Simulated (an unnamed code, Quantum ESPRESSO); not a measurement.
# YAu (Pm-3m): potentials for phonons, part 2 of 2

Wanted: the same phonon run on YAu (Pm-3m) at several levels.

Quantum ESPRESSO 7.5; DFT LDA, scalar-relativistic, plane waves, PseudoDojo norm-conserving pseudopotentials.

So far. Step 5 (Zone-centre response): The acoustic modes at Γ come out as far as 0.9 cm⁻¹ from zero, where they should vanish, a small numerical error. The relaxed cell has a = 3.512 Å (conventional setting).

## (6) Zone-centre analysis

A rigid shift of the crystal must cost nothing, but grids and finite bases break this; the acoustic sum rule is imposed before the matrix is diagonalised again.

Input file dynmat.in:

```
&input
   fildyn = 'g.dyn'
   asr = 'simple'
/
```

Command:

```sh
$ dynmat.x -in dynmat.in > dynmat.out
```

Log:

```text
[banner, memory and clock lines left out]
Program DYNMAT v.7.5

     Reading Dynamical Matrix from file g.dyn
     ...Force constants read
     ...epsilon and Z* not read (not found on file)
     A direction for q was not specified:TO-LO splitting will be absent

     Polarizability (A^3 units)
     multiply by 1.000000 for Clausius-Mossotti correction
         0.000000    0.000000    0.000000
         0.000000    0.000000    0.000000
         0.000000    0.000000    0.000000

     IR activities are in (D/A)^2/amu units

# mode   [cm-1]    [THz]      IR
    1      0.00    0.0000    0.0000
    2      0.00    0.0000    0.0000
    3      0.00    0.0000    0.0000
    4    112.03    3.3586    0.0000
    5    112.03    3.3586    0.0000
    6    112.03    3.3586    0.0000
```

Zone-centre frequencies as printed; negative means imaginary. Modes:

```csv
mode,frequency (cm⁻¹)
1,0
2,0
3,0
4,112
5,112
6,112
```

The rule moves no optical mode by more than 0.1 cm⁻¹.

## (7) Self-consistent run for the response, LDA, GBRV ultrasoft

The potential files change with the level, under the same file names as before.

This step: DFT LDA, scalar-relativistic, plane waves, GBRV ultrasoft pseudopotentials (Quantum ESPRESSO 7.5).

Input file scf.in:

```
&control
   calculation = 'scf'
   prefix = 'x'
   outdir = './tmp'
   pseudo_dir = './pseudo'
   tprnfor = .true.
   tstress = .true.
/
&system
   ibrav = 0
   nat = 2
   ntyp = 2
   ecutwfc = 40.0
   ecutrho = 240.0
   occupations = 'smearing'
   smearing = 'mv'
   degauss = 0.02
/
&electrons
   conv_thr = 1.0d-12
   mixing_beta = 0.7
   electron_maxstep = 100
/
ATOMIC_SPECIES
 Y      88.9058  Y.upf
 Au    196.9666  Au.upf
CELL_PARAMETERS angstrom
     3.511857857    0.000000000    0.000000000
     0.000000000    3.511857857    0.000000000
     0.000000000    0.000000000    3.511857857
ATOMIC_POSITIONS crystal
 Y      0.500000000   0.500000000   0.500000000
 Au     0.000000000   0.000000000   0.000000000
K_POINTS automatic
 10 10 10 0 0 0
```

Command:

```sh
$ OMP_NUM_THREADS=1 mpirun -n 4 pw.x -nk 4 -in scf.in > scf.out
```

Log:

```text
[banners, grids, parts of the stress and lines that vanish by symmetry left out]
[banner, memory and clock lines left out]
Program PWSCF v.7.5

[...]
kinetic-energy cutoff     =      40.0000  Ry
     charge density cutoff     =     240.0000  Ry
     scf convergence threshold =      1.0E-12
[...]
Exchange-correlation= SLA  PZ   NOGX NOGC
                           (   1   1   0   0   0   0   0)
[...]
48 Sym. Ops., with inversion, found
[...]
number of k points=    56  Marzari-Vanderbilt smearing, width (Ry)=  0.0200
[...]
End of self-consistent calculation
[...]
the Fermi energy is    13.7347 ev
!    total energy              =    -207.86725489 Ry
[...]
convergence has been achieved in  17 iterations
[...]
atom    1 type  1   force =     0.00000000    0.00000000    0.00000000
     atom    2 type  2   force =     0.00000000    0.00000000    0.00000000
     Total force =     0.000000     Total SCF correction =     0.000000
[...]
total   stress  (Ry/bohr**3)                   (kbar)     P=        1.50
[...]
XML data file, charge density, pseudopotentials, collected wavefunctions
```

Hardware: 4 MPI ranks.

Read from the output:

```
pressure : 0.15 GPa
```

## (8) Linear response at Γ, LDA, GBRV ultrasoft

It starts from a fresh copy of the ground state of step 7.

Input file ph.in:

```
phonons
&inputph
   prefix = 'x'
   outdir = './tmp'
   fildyn = 'g.dyn'
   tr2_ph = 1.0d-18
   alpha_mix(1) = 0.4
   nmix_ph = 8
/
0.000000000 0.000000000 0.000000000
```

Command:

```sh
$ OMP_NUM_THREADS=1 mpirun -n 4 ph.x -nk 4 -in ph.in > ph.out
```

Log:

```text
[banners, grids, parts of the stress and lines that vanish by symmetry left out]
[banner, memory and clock lines left out]
Program PHONON v.7.5

[...]
Exchange-correlation= PZ
                           (   1   1   0   0   0   0   0)
[...]
kinetic-energy cut-off    =      40.0000  Ry
     charge density cut-off    =     240.0000  Ry
     convergence threshold     =      1.0E-18
[...]
Exchange-correlation= PZ
                           (   1   1   0   0   0   0   0)
[...]
q = (   0.0000000   0.0000000   0.0000000 )
     49 Sym.Ops. (with q -> -q+G )
     G cutoff =  267.7461  (  18325 G-vectors)     FFT grid: ( 36, 36, 36)
     G cutoff =  178.4974  (   9939 G-vectors)  smooth grid: ( 27, 27, 27)
     number of k points=    56  Marzari-Vanderbilt smearing, width (Ry)=  0.0200
[...]
Mode symmetry, O_h (m-3m)  point group:
[...]
Representation #   1 modes #   1   2   3
[...]
End of self-consistent calculation
     Convergence has been achieved
     Representation #   2 modes #   4   5   6
[...]
End of self-consistent calculation
     Convergence has been achieved
[...]
q = (    0.000000000   0.000000000   0.000000000 )
[...]
freq (    1) =      -0.155805 [THz] =      -5.197095 [cm-1]
     freq (    2) =      -0.155805 [THz] =      -5.197095 [cm-1]
     freq (    3) =      -0.155805 [THz] =      -5.197095 [cm-1]
     freq (    4) =       3.218630 [THz] =     107.361939 [cm-1]
     freq (    5) =       3.218630 [THz] =     107.361939 [cm-1]
     freq (    6) =       3.218630 [THz] =     107.361939 [cm-1]
[...]
Mode symmetry, O_h (m-3m)  point group:
     freq (   1-   3) =         -5.2  [cm-1]   --> T_1u G_15  G_4- I
     freq (   4-   6) =        107.4  [cm-1]   --> T_1u G_15  G_4- I
```

Read from the output:

| Quantity | Value |
| --- | --- |
| largest acoustic frequency at the zone centre before the sum rule | -5.2 cm⁻¹ |
| highest optical zone-centre mode (no LO-TO term) | 107.4 cm⁻¹ |
| lowest optical zone-centre mode | 107.4 cm⁻¹ |

Optical modes; normalised displacements of the dynamical-matrix file. The modes at Γ (shares of kinetic energy by element, %):

```csv
mode,frequency (cm⁻¹),symmetry,Y %,Au %
1,107.4,T1u,69,31
2,107.4,T1u,69,31
3,107.4,T1u,69,31
```

The acoustic modes at Γ come out as far as 5.2 cm⁻¹ from zero, where they should vanish, a small numerical error.

## (9) Modes with the sum rule, LDA, GBRV ultrasoft

dynmat.in is that of step 6.

Command:

```sh
$ dynmat.x -in dynmat.in > dynmat.out
```

Log:

```text
[banner, memory and clock lines left out]
Program DYNMAT v.7.5

     Reading Dynamical Matrix from file g.dyn
     ...Force constants read
     ...epsilon and Z* not read (not found on file)
     A direction for q was not specified:TO-LO splitting will be absent

     Polarizability (A^3 units)
     multiply by 1.000000 for Clausius-Mossotti correction
         0.000000    0.000000    0.000000
         0.000000    0.000000    0.000000
         0.000000    0.000000    0.000000

     IR activities are in (D/A)^2/amu units

# mode   [cm-1]    [THz]      IR
    1     -0.00   -0.0000    0.0000
    2      0.00    0.0000    0.0000
    3      0.00    0.0000    0.0000
    4    107.46    3.2215    0.0000
    5    107.46    3.2215    0.0000
    6    107.46    3.2215    0.0000
```

This step gave:

```yaml
highest_optical_zone_centre_mode_no_lo_to_term: 107.5 cm⁻¹
lowest_optical_zone_centre_mode: 107.5 cm⁻¹
```

Zone-centre frequencies as printed; negative means imaginary. Modes:

```csv
mode,frequency (cm⁻¹)
1,0
2,0
3,0
4,107.5
5,107.5
6,107.5
```

With LDA and GBRV ultrasoft the highest optical mode lies at 107 cm⁻¹, -4.1 % from the first level, in the same cell.

## (10) The ladder

Simple sum rule. Levels:

```csv
functional,potentials,ecutwfc (Ry),volume (Å³/atom),pressure (GPa),gap (eV),mode 4 (cm⁻¹),mode 5 (cm⁻¹),mode 6 (cm⁻¹),mean ε∞
LDA,PseudoDojo norm-conserving,76,21.66,-0.01,0,112,112,112,–
LDA,GBRV ultrasoft,40,21.66,0.15,0,107.5,107.5,107.5,–
```

## (11) A second program

A second program on the same cell, potentials, cutoff and meshes tests the implementation of the phonon response, not its convergence. Its k mesh is centred on Γ.

This step: DFT LDA, scalar-relativistic, plane waves, PseudoDojo norm-conserving pseudopotentials (unnamed code).

Input file input.yaml:

```yaml
crystal:
  lattice:
    - [3.511857857, 0.0, 0.0]
    - [0.0, 3.511857857, 0.0]
    - [0.0, 0.0, 3.511857857]
  atoms:
    - { symbol: "Y", position: [0.5, 0.5, 0.5] }
    - { symbol: Au, position: [0.0, 0.0, 0.0] }
kpoints:
  mp_grid: { grid: [8, 8, 8] }
hamiltonian:
  xc: lda
  pseudopotentials: { kind: nc, accuracy: standard }
scf:
  occupations: { method: cold, width: 0.27211 }
output:
  eigenvalues: true
basis:
  ecutwfc: 1034.033
phonons:
  method: dfpt
```

Command:

```sh
$ dft run input.yaml --threads 4 --pin off --max-ram 8192MiB --backend cpu --events-out ev --progress --plain --runs-dir out
```

Log:

```text
Engine: dft, aarch64-unknown-linux-gnu
Pseudopotentials: kind: nc
Pseudopotential: Y, nc, valence charge 11, recommended cutoff 979.609905 eV (normal), Y.nc.paw (PseudoDojo's, or run here from an input of PseudoDojo's; its table is named by hamiltonian.pseudopotentials.accuracy)
Pseudopotential: Au, nc, valence charge 19, recommended cutoff 1034.032677 eV (normal), Au.nc.paw (PseudoDojo's, or run here from an input of PseudoDojo's; its table is named by hamiltonian.pseudopotentials.accuracy)
Functional definition: SPW92
  exchange = slater_x
  correlation = pw_c
Crystal: 2 atoms, lattice volume = 43.312 Å³
Basis set: ecut = 1034.033 eV, 3239 PW (Γ), exchange–correlation on 80×80×80 points (8 copies of the dense FFT grid, shifted against one another)
Bands: 19, of which v1, the nominal top of the filled ones, is band 15 counted from 1 (14 counted from 0)
Symmetry: 48 space group operations
k-points: 75 of 512 (irreducible under 8 space group operations, time reversal used)
Non-local potential: Y, projectors of the file, l = 0: 2, l = 1: 2, l = 2: 2
Non-local potential: Au, projectors of the file, l = 0: 2, l = 1: 2, l = 2: 2, l = 3: 1
Initial density: superposition of atomic densities (chi_scale 0.1, normalization cell, long waves kept (reshape's long-wave potential 0.00 eV rms))
Initial wavefunctions: pseudopotential atomic-orbital guess
Functional: x = slater, c = lda
SCF iter   1: F=—  HF=-5136.378390 eV  |F-HF|=—  |Δ(HF+E_count)|=         —  Δρ=2.72e-1  dr2=5.75e1  ethr=3.10e-3  ⟨swp⟩=6.1  Hψ=6816  notcnv=0
preconditioner: auto → Kerker (q_TF=auto, 2.566 Å⁻¹)  [metal: Δε(μ)=0.045 eV  Ē_g=4.287 eV  σ=0.272 eV  W_gap=0.12  n_scr=18 (ndim 8)  ℏωp=21.1 eV  f_vac=0.000  D(μ)=3.61/eV (n_scr^D=32)]
SCF iter   2: F=—  HF=-5129.032951 eV  |F-HF|=—  |Δ(HF+E_count)|=    7.35e0  S|Δr|=    0.00e0  Δρ=5.43e-2  dr2=8.66e-1  ethr=3.10e-3  ⟨swp⟩=4.1  Hψ=4385  notcnv=0
SCF iter   3: F=—  HF=-5128.793767 eV  |F-HF|=—  |Δ(HF+E_count)|=   2.39e-1  S|Δr|=    0.00e0  Δρ=1.94e-2  dr2=7.91e-2  ethr=2.89e-3  ⟨swp⟩=2.2  Hψ=2767  notcnv=0
SCF iter   4: F=—  HF=-5128.773548 eV  |F-HF|=—  |Δ(HF+E_count)|=   2.02e-2  S|Δr|=    0.00e0  Δρ=4.15e-3  dr2=1.10e-2  ethr=2.64e-4  ⟨swp⟩=2.0  Hψ=2774  notcnv=0
SCF iter   5: F=—  HF=-5128.771413 eV  |F-HF|=—  |Δ(HF+E_count)|=   2.13e-3  S|Δr|=    0.00e0  Δρ=4.52e-4  dr2=6.74e-5  ethr=3.67e-5  ⟨swp⟩=2.1  Hψ=2057  notcnv=0
SCF iter   6: F=—  HF=-5128.771422 eV  |F-HF|=—  |Δ(HF+E_count)|=   9.09e-6  S|Δr|=    0.00e0  Δρ=8.60e-5  dr2=1.96e-6  ethr=2.25e-7  ⟨swp⟩=2.2  Hψ=2705  notcnv=0
SCF iter   7: F=—  HF=-5128.771422 eV  |F-HF|=—  |Δ(HF+E_count)|=   1.99e-7  S|Δr|=    0.00e0  Δρ=2.40e-5  dr2=4.34e-7  ethr=6.54e-9  ⟨swp⟩=2.4  Hψ=2230  notcnv=0
SCF iter   8: F=—  HF=-5128.771422 eV  |F-HF|=—  |Δ(HF+E_count)|=   6.51e-8  S|Δr|=    0.00e0  Δρ=1.14e-5  dr2=1.15e-7  ethr=1.45e-9  ⟨swp⟩=1.7  Hψ=1657  notcnv=0
SCF iter   9: F=—  HF=-5128.771422 eV  |F-HF|=—  |Δ(HF+E_count)|=   2.14e-8  S|Δr|=    0.00e0  Δρ=5.64e-6  dr2=3.12e-8  ethr=3.82e-10  ⟨swp⟩=1.4  Hψ=1581  notcnv=0
SCF iter  10: F=—  HF=-5128.771422 eV  |F-HF|=—  |Δ(HF+E_count)|=   7.53e-9  S|Δr|=    0.00e0  Δρ=1.11e-6  dr2=1.67e-10  ethr=1.04e-10  ⟨swp⟩=2.1  Hψ=2006  notcnv=0
SCF iter  11: F=-5128.771422 eV  HF=-5128.771422 eV  |F-HF|=9.09e-13  |Δ(HF+E_count)|=  4.99e-10  S|Δr|=    0.00e0  Δρ=9.46e-8  dr2=1.66e-12  ethr=1.00e-12  ⟨swp⟩=9.9  Hψ=10353  notcnv=0
SCF 1 converged in 11 iterations: F = -5128.771422 eV  dr2 = 1.66e-12
DFPT response loops at Γ: preconditioner auto → Kerker (q_TF=auto, 2.566 Å⁻¹) (partly filled bands, converged f_vac=0.000); β = 1.00, the filter's whole step (`scf.mixing.beta` (0.50) is not read by the response loops under this deck's `scf.mixing.preconditioner`; to damp them name `kerker` or `kerker_dos`, under which they read `scf.mixing.beta`, and type it under 1.00, their step now; both keys bind the ground state too); Broyden in place of MSR1
SCF converged after 11 iterations
Stability not checked: this state was not tested for a lower state beside it, because cold or Methfessel-Paxton smearing, or corrected tetrahedra, fill the levels in a way that the test cannot read (fill_not_monotonic; see scf.lower_state_search)
Free energy (F): -5128.771422 eV
Harris-Foulkes:  -5128.771422 eV  (|F-HF|=9.09e-13)
Internal energy: -5128.764465 eV  (E = F + TS)
E sigma→0 (E₀):  -5128.769103 eV
Entropy (-TS):   -0.006957 eV (-3.479 meV/atom)
Fermi energy:    15.841084 eV
--- Per-component energies (eV) ---
  E_band       = -370.097415
  E_kinetic    = 1465.794858
  E_local      = -3448.768780  (includes V_loc(G=0)·N_el)
  E_nonlocal   = 178.067639
  E_hartree    = 1067.267141
  E_xc         = -900.163465
  E_vxc        = -699.725408  (∫ρ·V_xc dr)
  E_ewald      = -3490.961858
  E_smearing   = -0.006957  (= −TS)
  E_closure    = 0.000000  (closes the sum)
  Σ components = -5128.771422   (vs F -5128.771422, Δ=0.00e0)
--- Band table (eV; the first three rows and the last of 75) ---
  k-point 0: bands = [... 11 lower, 11.1845, 11.1845, 11.1845, 16.6787, 16.6787, 20.4353, 20.4353, 20.4353]
  k-point 1: bands = [... 11 lower, 11.1587, 11.1587, 11.2098, 16.5337, 16.6661, 19.3415, 19.3415, 20.3451]
  k-point 2: bands = [... 11 lower, 11.0998, 11.0998, 11.2721, 16.0280, 16.1770, 18.1547, 18.1547, 20.0138]
  k-point 74: bands = [... 11 lower, 11.9752, 11.9752, 13.8472, 13.8472, 13.8472, 15.7273, 21.4428, 21.4428]
--- Phonons (Γ-DFPT): 2 representative perturbations + reference, on 75 of 512 k-points (Σ response iterations 6) ---
  k mesh reduced under 8 symmetry operations, with k and −k counted as one. Each operation leaves every solved perturbation unchanged. A smaller set is not used because it would not reduce the number of displacements times k-points to solve
  ASR residual: 4.112e-4 → 0.000e0 eV/Å²; symmetrization residual: 3.772e-5 eV/Å²
  ASR residual per site (eV/Å²): 7.92e-5 4.11e-4
  Γ frequencies (cm⁻¹): 0.00 0.00 0.00 111.94 111.94 111.94
  non-analytic LO–TO correction: not included (Born effective charges unavailable; polar crystals: no LO–TO splitting at Γ)
```

The job ended after 13 s (4 threads; peak memory 0.81 GiB).

This step gave:

| Quantity | Value |
| --- | --- |
| sum-rule residual before enforcement | 4.11e-4 eV/Å² |
| highest optical zone-centre mode (no LO-TO term) | 111.9 cm⁻¹ |
| lowest optical zone-centre mode | 111.9 cm⁻¹ |

## (12) The two compared: QE PseudoDojo and the unnamed code, PseudoDojo

Worked out from the results:

```yaml
root_mean_square_difference: 0.09 cm⁻¹
largest_difference: 0.09 cm⁻¹
```

Frequencies side by side, by row:

```csv
q (reciprocal lattice),mode,QE PseudoDojo (cm⁻¹),"unnamed code, PseudoDojo (cm⁻¹)"
0 0 0,1,0,0
0 0 0,2,0,0
0 0 0,3,0,0
0 0 0,4,112,111.9
0 0 0,5,112,111.9
0 0 0,6,112,111.9
```

At the zone centre the largest difference (acoustic modes at Γ apart) is 0.08 % of the highest mode.

## (13) Outcome

```
space group after relaxation                                                        : Pm-3m
volume per atom                                                                     : 21.7 Å³
highest optical zone-centre mode (no LO-TO term)                                    : 112.0 cm⁻¹
imaginary optical modes at the zone centre, first level (no q mesh in this session) : none
highest listed optical mode, LDA with PseudoDojo NC                                 : 112.0 cm⁻¹
highest listed optical mode, LDA with GBRV ultrasoft                                : 107.5 cm⁻¹
largest difference from the unnamed code, PseudoDojo                                          : 0.09 cm⁻¹
```

All levels share one cell and span 4.2 % in the highest listed mode, with one functional throughout. The k meshes differ between levels, which adds to the spread. Left out of this account: PBEsol with PseudoDojo NC, since it is gradient-corrected and no frozen-mode check or second program bears its response out. What is said of the levels holds for those shown. At the LDA level the optical modes of YAu (Pm-3m) at the zone centre lie at 112 cm⁻¹. QE PseudoDojo and the unnamed code, PseudoDojo agree to 0.09 cm⁻¹ (0.08 % of the highest mode compared) on all solved modes but the acoustic ones at Γ, without the LO-TO term. These are harmonic frequencies at zero temperature: anharmonic shifts and linewidths and thermal expansion are left out. Spin-orbit coupling is left out, which can matter for the heavy elements here. In a metal the frequencies hang on the k mesh and the smearing, most of all near Kohn anomalies. The LDA runs differ in the fit of the correlation energy, Perdew-Zunger in some and Perdew-Wang in others.

[Host names and launcher messages were left out of these logs when they were recorded.]

[Logs are printed without paths, hosts, clocks, repeated set-up lines and the standing remarks that a program may print on its own settings, such as how far it seeks lower states.]

[Hosts, paths, dates, database ids (printed as entryN), source tags and the programs' standing remarks are cut or masked in the printed files.]
